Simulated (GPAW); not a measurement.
## CsI (Pm-3m): refractive index against wavelength

The refractive index of CsI (Pm-3m) below the direct gap (3.98 eV on the mesh) is read from one computed spectrum, n = √(Re ε).

It takes space group Pm-3m (No. 221, cubic). Conventional cell: a = 4.567 Å, b = 4.567 Å, c = 4.567 Å, α = 90.00°, β = 90.00°, γ = 90.00°. Around Cs on site a lie 8 I at 3.95 Å. I on site b has 8 Cs at 3.95 Å as nearest neighbours.

Method: GPAW 26.7.0, PBE, RPA, k-mesh 8×8×8, local fields up to 60 eV, Lorentzian half width 0.1 eV.

Launch of the response step: `OMP_NUM_THREADS=1 python df.py`. The run took 2.2 min, its band step included, on 1 thread of Arm Neoverse V1 (shared host).

| wavelength (nm) | photon energy E (eV) | n |
| --- | --- | --- |
| 1310 | 0.946 | 1.7559 |
| 1064 | 1.165 | 1.7613 |
| 850 | 1.459 | 1.7705 |
| 700 | 1.771 | 1.7831 |
| 633 | 1.959 | 1.7923 |
| 532 | 2.331 | 1.8147 |
| 450 | 2.755 | ? |

In the single-oscillator model n² − 1 = E₀E_d/(E₀² − E²), so 1/(n² − 1) = E₀/E_d − E²/(E₀E_d) is linear in E².

Working, on the rows shown:

| x = E² (eV²) | y = 1/(n² − 1) |
| --- | --- |
| 0.895757 | 0.480034 |
| 1.35784 | 0.475697 |
| 2.12762 | 0.468456 |
| 3.13716 | 0.458832 |
| 3.83641 | 0.45201 |
| 5.43137 | 0.436084 |

Means: x̄ = 2.7977, ȳ = 0.46185. Σ(x − x̄)(y − ȳ) = -0.1381, Σ(x − x̄)² = 14.27. Slope = -0.1381 / 14.27 = -0.009674; intercept = ȳ − slope · x̄ = 0.48892. Turned back into n, the line misses the rows shown by at most 0.00042.

Task: Fill in the last column of the withheld row.

Result: At x = 7.5912 the line gives y = 0.41548, that is 1.8458. The run gave 1.8489, so the extrapolation is off by 0.0031, 3 % of the range in the table.

Refitted with all rows, the slope is -0.009915 and the intercept 0.48947. These give E₀ = √(intercept/−slope) = 7.03 eV and E_d = E₀/intercept = 14.4 eV; E₀ is 1.8 times the direct gap. The electronic limit at long wavelengths, without lattice vibrations, is n = √(1 + 1/intercept) = 1.744. Excitons are left out; PBE gaps are as a rule too small. The values come from a sum over the points of one k-mesh and carry its error, which grows as the direct gap shrinks. Spin-orbit coupling is left out.
